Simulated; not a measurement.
# YWClO4 (C2/m): the host for defect calculations, part 4 of 4

Before any defect goes in: YWClO4 (C2/m) at rest, and how it screens a charge.

Plane-wave PAW DFT, PBEsol; relaxation of the host's cell and atoms; PAW set soft_1 (the session's first sound run).

So far. Step 3 (Dielectric tensors of the host): The principal values of the electronic dielectric tensor are 3.38, 3.65 and 3.81. The principal values of the static dielectric tensor are 8.78, 8.84 and 9.64.

## (7) Defect free supercell relaxed from displaced atoms

This step: plane-wave PAW DFT, PBEsol; relaxation of the defect-free supercell from random displacements, a test of the host's stability; PAW set soft_1.

Contents of pristine.rattled/input.yaml:

```yaml
crystal:
  lattice:
    - [-2.058985382, 7.2494873884, 6.5018828275]
    - [8.1610976598, 0.0, 6.4542816401]
    - [10.2200830418, 7.2494873884, -0.0476011875]
  atoms:
    - { symbol: "Y", position: [0.05459901, 0.3326138925, 0.44540099] }
    - { symbol: "Y", position: [0.05459901, 0.3326138925, 0.94540099] }
    - { symbol: "Y", position: [0.55459901, 0.8326138925, 0.44540099] }
    - { symbol: "Y", position: [0.55459901, 0.8326138925, 0.94540099] }
    - { symbol: "Y", position: [0.44540099, 0.1673861075, 0.05459901] }
    - { symbol: "Y", position: [0.44540099, 0.1673861075, 0.55459901] }
    - { symbol: "Y", position: [0.94540099, 0.6673861075, 0.05459901] }
    - { symbol: "Y", position: [0.94540099, 0.6673861075, 0.55459901] }
    - { symbol: W, position: [0.3139780857, 0.4510097278, 0.1860219143] }
    - { symbol: W, position: [0.3139780857, 0.4510097278, 0.6860219143] }
    - { symbol: W, position: [0.8139780857, 0.9510097278, 0.1860219143] }
    - { symbol: W, position: [0.8139780857, 0.9510097278, 0.6860219143] }
    - { symbol: W, position: [0.1860219143, 0.0489902722, 0.3139780857] }
    - { symbol: W, position: [0.1860219143, 0.0489902722, 0.8139780857] }
    - { symbol: W, position: [0.6860219143, 0.5489902722, 0.3139780857] }
    - { symbol: W, position: [0.6860219143, 0.5489902722, 0.8139780857] }
    - { symbol: Cl, position: [0.3781462214, 0.8869176697, 0.1218537786] }
    - { symbol: Cl, position: [0.3781462214, 0.8869176697, 0.6218537786] }
    - { symbol: Cl, position: [0.8781462214, 0.3869176697, 0.1218537786] }
    - { symbol: Cl, position: [0.8781462214, 0.3869176697, 0.6218537786] }
    - { symbol: Cl, position: [0.1218537786, 0.6130823303, 0.3781462214] }
    - { symbol: Cl, position: [0.1218537786, 0.6130823303, 0.8781462214] }
    - { symbol: Cl, position: [0.6218537786, 0.1130823303, 0.3781462214] }
    - { symbol: Cl, position: [0.6218537786, 0.1130823303, 0.8781462214] }
    - { symbol: O, position: [0.1319219253, 0.1768685819, 0.3680780747] }
    - { symbol: O, position: [0.1319219253, 0.1768685819, 0.8680780747] }
    - { symbol: O, position: [0.6319219253, 0.6768685819, 0.3680780747] }
    - { symbol: O, position: [0.6319219253, 0.6768685819, 0.8680780747] }
    - { symbol: O, position: [0.3680780747, 0.3231314181, 0.1319219253] }
    - { symbol: O, position: [0.3680780747, 0.3231314181, 0.6319219253] }
    - { symbol: O, position: [0.8680780747, 0.8231314181, 0.1319219253] }
    - { symbol: O, position: [0.8680780747, 0.8231314181, 0.6319219253] }
    - { symbol: O, position: [0.1771270919, 0.1667473752, 0.1312694883] }
    - { symbol: O, position: [0.1771270919, 0.1667473752, 0.6312694883] }
    - { symbol: O, position: [0.6771270919, 0.6667473752, 0.1312694883] }
    - { symbol: O, position: [0.6771270919, 0.6667473752, 0.6312694883] }
    - { symbol: O, position: [0.3228729081, 0.3332526248, 0.3687305117] }
    - { symbol: O, position: [0.3228729081, 0.3332526248, 0.8687305117] }
    - { symbol: O, position: [0.8228729081, 0.8332526248, 0.3687305117] }
    - { symbol: O, position: [0.8228729081, 0.8332526248, 0.8687305117] }
    - { symbol: O, position: [0.1312694883, 0.5248560446, 0.1771270919] }
    - { symbol: O, position: [0.1312694883, 0.5248560446, 0.6771270919] }
    - { symbol: O, position: [0.6312694883, 0.0248560446, 0.1771270919] }
    - { symbol: O, position: [0.6312694883, 0.0248560446, 0.6771270919] }
    - { symbol: O, position: [0.3687305117, 0.9751439554, 0.3228729081] }
    - { symbol: O, position: [0.3687305117, 0.9751439554, 0.8228729081] }
    - { symbol: O, position: [0.8687305117, 0.4751439554, 0.3228729081] }
    - { symbol: O, position: [0.8687305117, 0.4751439554, 0.8228729081] }
    - { symbol: O, position: [0.416103131, 0.6190029851, 0.083896869] }
    - { symbol: O, position: [0.416103131, 0.6190029851, 0.583896869] }
    - { symbol: O, position: [0.916103131, 0.1190029851, 0.083896869] }
    - { symbol: O, position: [0.916103131, 0.1190029851, 0.583896869] }
    - { symbol: O, position: [0.083896869, 0.8809970149, 0.416103131] }
    - { symbol: O, position: [0.083896869, 0.8809970149, 0.916103131] }
    - { symbol: O, position: [0.583896869, 0.3809970149, 0.416103131] }
    - { symbol: O, position: [0.583896869, 0.3809970149, 0.916103131] }
basis:
  ecutwfc: 420
  xc_grid: 2
hamiltonian:
  xc: pbesol
  pseudopotentials: { kind: paw, paw: { folder: soft_1 }, xc_functional: pbe }
kpoints:
  mp_grid: { grid: [1, 1, 1], shift: [0.25, 0.25, 0.25] }
scf:
  occupations: { method: fermi_dirac, width: 0.01 }
  max_iter: 80
output:
  forces: true
relax:
  f_tol: 0.01
  max_steps: 120
  random_displacement: { amplitude: 0.08, seed: 715 }
checkpoint:
  write: "../pristine.rattled.run"
  compress: false
  write_wavefunctions: false
  write_every: 100000
```

Started as:

```bash
$ dft run input.yaml --threads 4 --pin off --max-ram 7536MiB --backend cpu --events-out ev --progress --plain --runs-dir out
```

Numbers of over 12 decimals in the logs are rounded to 6 here.

Output:

```text
[...]
Crystal: 56 atoms, lattice volume = 962.033 Å³
Basis set: ecut = 420 eV, 18833 PW (Γ), exchange–correlation on 144×144×180 points (8 copies of the dense FFT grid, shifted against one another)
Bands: 280, of which v1, the nominal top of the filled ones, is band 224 counted from 1 (223 counted from 0)
Symmetry: 1 space group operations
k-points: 1
[...]
SCF iter   1: F=—  HF=-138943.885945 eV  |F-HF|=—  |Δ(HF+E_count)|=         —  Δρ=7.92e-2  dr2=1.13e2  ethr=3.10e-3  ⟨swp⟩=6.0  Hψ=936  notcnv=0  defer=31
[...]
SCF iter  13: F=-138916.808805 eV  HF=-138916.808805 eV  |F-HF|=4.88e-7  |Δ(HF+E_count)|=   3.21e-6  Δρ=1.26e-5  dr2=1.53e-6  ethr=5.58e-10  ⟨swp⟩=4.0  Hψ=832  notcnv=0
SCF 1 converged in 13 iterations: F = -138916.808805 eV  dr2 = 1.53e-6
[...]
relax step   1: F+E_penalty+E_count = -138916.80880473 eV  Δ(F+E_penalty+E_count) = +0.000e0 eV  max|allowed force component| = 6.821e0 eV/Å  Δτ_max = 0.0000 Å  (13 SCF iters, dr2 threshold 2.50e-6 eV, accepted)
[...]
relax step   2: F+E_penalty+E_count = -138920.15451880 eV  Δ(F+E_penalty+E_count) = -3.346e0 eV  max|allowed force component| = 1.276e0 eV/Å  Δτ_max = 0.1938 Å  (8 SCF iters, dr2 threshold 1.00e-4 eV, accepted)
relax step   3: F+E_penalty+E_count = -138920.58042328 eV  Δ(F+E_penalty+E_count) = -4.259e-1 eV  max|allowed force component| = 1.007e-1 eV/Å  Δτ_max = 0.1202 Å  (7 SCF iters, dr2 threshold 1.00e-4 eV, accepted)
relax step   4: F+E_penalty+E_count = -138920.59747688 eV  Δ(F+E_penalty+E_count) = -1.705e-2 eV  max|allowed force component| = 1.563e-2 eV/Å  Δτ_max = 0.0427 Å  (8 SCF iters, dr2 threshold 6.34e-7 eV, accepted)
relax step   5: F+E_penalty+E_count = -138920.59151924 eV  Δ(F+E_penalty+E_count) = +5.958e-3 eV  max|allowed force component| = 1.097e-1 eV/Å  Δτ_max = 0.0265 Å  (8 SCF iters, rejected (line search))
relax step   6: F+E_penalty+E_count = -138920.59834077 eV  Δ(F+E_penalty+E_count) = -8.639e-4 eV  max|allowed force component| = 1.537e-2 eV/Å  Δτ_max = 0.0128 Å  (8 SCF iters, accepted)
SCF iter   1: F=—  HF=-138920.597649 eV  |F-HF|=—  |Δ(HF+E_count)|=         —  Δρ=2.14e-4  dr2=2.80e-4  ethr=6.08e-7  ⟨swp⟩=2.0  Hψ=496  notcnv=0  defer=50
[...]
SCF iter   6: F=-138920.598602 eV  HF=-138920.598602 eV  |F-HF|=1.54e-9  |Δ(HF+E_count)|=   4.34e-8  Δρ=2.41e-6  dr2=5.68e-8  ethr=2.23e-11  ⟨swp⟩=2.0  Hψ=875  notcnv=0
SCF 7 converged in 6 iterations: F = -138920.598602 eV  dr2 = 5.68e-8
relax step   7: F+E_penalty+E_count = -138920.59860232 eV  Δ(F+E_penalty+E_count) = -2.616e-4 eV  max|allowed force component| = 2.871e-3 eV/Å  Δτ_max = 0.0039 Å  (6 SCF iters, accepted)
SCF converged after 6 iterations
Free energy (F): -138920.598602 eV
[...]
Internal energy: -138920.598602 eV  (E = F + TS)
E sigma→0 (E₀):  -138920.598602 eV
Fermi energy:    6.856427 eV
[...]
--- Forces (eV/Å), atoms counted from 1 ---
  atom   1  Y      0.00019654     0.00026691     0.00024716
  atom   2  Y     -0.00011197     0.00172857     0.00036264
  atom   3  Y      0.00107491    -0.00222043    -0.00097261
  atom   4  Y      0.00252933    -0.00052217     0.00023332
  atom   5  Y     -0.00001306    -0.00120456    -0.00287083
  atom   6  Y      0.00000567    -0.00001984    -0.00053504
  atom   7  Y     -0.00115266    -0.00020883     0.00059684
  atom   8  Y     -0.00243394    -0.00052519     0.00201167
  atom   9  W     -0.00128080     0.00040336    -0.00260381
  atom  10  W     -0.00175772    -0.00084720    -0.00053165
  atom  11  W     -0.00052340    -0.00069507    -0.00179173
  atom  12  W     -0.00114362     0.00015029    -0.00032412
  atom  13  W      0.00089637    -0.00179826     0.00115039
  atom  14  W      0.00003617    -0.00122960     0.00134470
  atom  15  W      0.00264037    -0.00191892     0.00023428
  atom  16  W      0.00237358    -0.00253331     0.00147787
  atom  17  Cl     0.00016558    -0.00052455     0.00025833
  atom  18  Cl     0.00013602    -0.00000252     0.00045017
  atom  19  Cl     0.00057999    -0.00065943     0.00055075
  atom  20  Cl     0.00067472    -0.00018851     0.00072046
  atom  21  Cl     0.00011626     0.00036721    -0.00054694
  atom  22  Cl    -0.00035552     0.00078598    -0.00028666
  atom  23  Cl    -0.00050163     0.00086014    -0.00021808
  atom  24  Cl    -0.00075865     0.00043287    -0.00023241
  atom  25  O      0.00112143     0.00049806     0.00017406
  atom  26  O      0.00122215    -0.00009726    -0.00037485
  atom  27  O     -0.00001157     0.00027828    -0.00061199
  atom  28  O     -0.00186888     0.00044901    -0.00149678
  atom  29  O      0.00026933     0.00050654     0.00121467
  atom  30  O     -0.00006143    -0.00005395     0.00045454
  atom  31  O     -0.00079633    -0.00018290     0.00095225
  atom  32  O      0.00006556    -0.00000916     0.00038180
  atom  33  O     -0.00105774    -0.00046488     0.00087716
  atom  34  O     -0.00014430     0.00037871     0.00012434
  atom  35  O     -0.00154555     0.00022305     0.00068806
  atom  36  O      0.00030240     0.00209391    -0.00050908
  atom  37  O     -0.00007698    -0.00070124     0.00014643
  atom  38  O      0.00080489     0.00105743    -0.00060211
  atom  39  O      0.00136934    -0.00013863    -0.00039368
  atom  40  O      0.00107443    -0.00091936    -0.00032839
[...]
atom  45  O     -0.00179767     0.00089705     0.00092402
  atom  46  O     -0.00115520     0.00020112     0.00010482
  atom  47  O     -0.00148028     0.00052774     0.00031719
  atom  48  O     -0.00054547    -0.00065007    -0.00048898
  atom  49  O     -0.00053519     0.00047653     0.00070804
  atom  50  O     -0.00062973     0.00046022     0.00080494
  atom  51  O     -0.00081320    -0.00024860     0.00059702
  atom  52  O     -0.00093594     0.00012851     0.00003047
  atom  53  O      0.00077085     0.00093900    -0.00167717
  atom  54  O      0.00099248     0.00035841    -0.00104336
  atom  55  O      0.00051412     0.00060154    -0.00027221
  atom  56  O      0.00046243     0.00095913     0.00035811
  max |Σ_I F_I| component: 1.84e-4 eV/Å
--- Relaxed structure (7 steps of the walk, 6 accepted, 0 SCFs on fresh bases) ---
  F+E_penalty+E_count = -138920.59860232 eV   max|allowed force component| = 2.871e-3 eV/Å
  atoms:
    - { symbol: Y, position: [0.055377, 0.332535, 0.445549] }
    - { symbol: Y, position: [0.055365, 0.332556, 0.945539] }
    - { symbol: Y, position: [0.555386, 0.832552, 0.445535] }
    - { symbol: Y, position: [0.555392, 0.832551, 0.945537] }
    - { symbol: Y, position: [0.446336, 0.167315, 0.054954] }
    - { symbol: Y, position: [0.446304, 0.167302, 0.554952] }
    - { symbol: Y, position: [0.946302, 0.667283, 0.054976] }
    - { symbol: Y, position: [0.946300, 0.667264, 0.554992] }
    - { symbol: W, position: [0.314792, 0.450890, 0.186355] }
    - { symbol: W, position: [0.314791, 0.450868, 0.686371] }
    - { symbol: W, position: [0.814792, 0.950866, 0.186372] }
    - { symbol: W, position: [0.814781, 0.950865, 0.686373] }
    - { symbol: W, position: [0.186883, 0.048960, 0.314144] }
    - { symbol: W, position: [0.186906, 0.048960, 0.814147] }
    - { symbol: W, position: [0.686908, 0.548957, 0.314150] }
    - { symbol: W, position: [0.686906, 0.548991, 0.814124] }
    - { symbol: Cl, position: [0.378446, 0.887436, 0.121314] }
    - { symbol: Cl, position: [0.378426, 0.887418, 0.621319] }
    - { symbol: Cl, position: [0.878407, 0.387416, 0.121314] }
    - { symbol: Cl, position: [0.878396, 0.387415, 0.621305] }
    - { symbol: Cl, position: [0.123266, 0.612399, 0.379202] }
    - { symbol: Cl, position: [0.123206, 0.612464, 0.879154] }
    - { symbol: Cl, position: [0.623217, 0.112471, 0.379139] }
    - { symbol: Cl, position: [0.623265, 0.112445, 0.879181] }
    - { symbol: O, position: [0.132784, 0.177009, 0.368117] }
    - { symbol: O, position: [0.132839, 0.177009, 0.868119] }
    - { symbol: O, position: [0.632846, 0.676999, 0.368131] }
    - { symbol: O, position: [0.632848, 0.677067, 0.868075] }
    - { symbol: O, position: [0.368827, 0.322836, 0.132385] }
    - { symbol: O, position: [0.368871, 0.322806, 0.632410] }
    - { symbol: O, position: [0.868859, 0.822802, 0.132414] }
    - { symbol: O, position: [0.868857, 0.822826, 0.632389] }
    - { symbol: O, position: [0.177639, 0.166764, 0.131559] }
    - { symbol: O, position: [0.177665, 0.166761, 0.631557] }
    - { symbol: O, position: [0.677642, 0.666779, 0.131568] }
    - { symbol: O, position: [0.677664, 0.666781, 0.631537] }
    - { symbol: O, position: [0.324015, 0.333082, 0.368949] }
    - { symbol: O, position: [0.324026, 0.333098, 0.868953] }
    - { symbol: O, position: [0.824048, 0.833069, 0.368952] }
    - { symbol: O, position: [0.824018, 0.833068, 0.868964] }
    - { symbol: O, position: [0.132092, 0.525184, 0.177639] }
    - { symbol: O, position: [0.132085, 0.525155, 0.677654] }
    - { symbol: O, position: [0.632077, 0.025138, 0.177671] }
    - { symbol: O, position: [0.632083, 0.025187, 0.677626] }
    - { symbol: O, position: [0.369585, 0.974673, 0.322874] }
    - { symbol: O, position: [0.369608, 0.974667, 0.822863] }
    - { symbol: O, position: [0.869613, 0.474664, 0.322845] }
    - { symbol: O, position: [0.869609, 0.474683, 0.822832] }
    - { symbol: O, position: [0.417247, 0.618539, 0.084546] }
    - { symbol: O, position: [0.417226, 0.618534, 0.584559] }
    - { symbol: O, position: [0.917229, 0.118531, 0.084564] }
    - { symbol: O, position: [0.917229, 0.118517, 0.584588] }
    - { symbol: O, position: [0.084425, 0.881319, 0.415914] }
    - { symbol: O, position: [0.084448, 0.881317, 0.915931] }
    - { symbol: O, position: [0.584439, 0.381325, 0.415927] }
    - { symbol: O, position: [0.584429, 0.381364, 0.915919] }
```

The job ended after 93 s (4 threads of Arm Neoverse V1, shared host; peak memory 1.8 GiB; 6 min of CPU time).

Relaxation path:

```tsv
step	energy less that of the first step (eV)	largest force component (eV/Å)
1	0.0000	6.8215
2	-3.3457	1.2757
3	-3.7716	0.1007
4	-3.7887	0.0156
5	-3.7827	0.1097
6	-3.7895	0.0154
7	-3.7898	0.0029
```

Relaxation step 5 was tried and not accepted.

The atoms that moved most (Å, from the sites as typed, ahead of the random displacement, the mean shift of all atoms taken out):

```tsv
atom	dx	dy	dz	length
Cl20	-0.002	-0.010	0.000	0.010
Cl21	0.002	0.010	0.000	0.010
Cl19	-0.002	-0.010	0.000	0.010
Cl24	0.002	0.010	0.000	0.010
Cl18	-0.002	-0.010	0.000	0.010
Cl17	-0.002	-0.010	0.000	0.010
Cl22	0.002	0.009	0.000	0.009
Cl23	0.002	0.009	0.000	0.009
```

The relaxation ends 68 meV an atom lower than the displaced start, with a largest force component of 0.0029 eV/Å.

## (8) What came out

```yaml
primitive_cell_vectors_lengths: 6.265, 6.265, 6.820 Å
electronic_dielectric_constant: principal values (3.38, 3.65, 3.81)
static_dielectric_constant: principal values (8.78, 8.84, 9.64)
gap_on_the_k_mesh_of_the_response_run_pbesol: 3.19 eV
supercell_relaxed_in_its_symmetry_less_the_displaced_and_relaxed_one: 0.000 eV
energy_an_atom_at_one_point_at_less_that_on_the_dense_mesh: 0.000 eV
```

**Reading.** Step 7: The energy fell by 3.790 eV from the randomly displaced start; against the sites as typed, Cl20 ends farthest off, by 0.01 Å, once the mean shift is taken out. The displaced cell ends within 0.01 eV of the symmetric one relaxed in its symmetry, so no lower structure shows in this supercell. The k-mesh can miss the band edges, so this gap is an upper bound at this level. All at zero temperature.

[Logs are printed without paths, hosts, clocks, repeated set-up lines and the standing remarks that a program may print on its own settings, such as how far it seeks lower states.]

[Hosts, paths, dates, database ids (printed as entryN), source tags and the programs' standing remarks are cut or masked in the printed files.]

[Runs of the host that timed out are not shown.]

[For some hosts the program warned that the k-mesh of the response run may be too coarse for force constants and the static dielectric constant; such warnings are not always shown.]
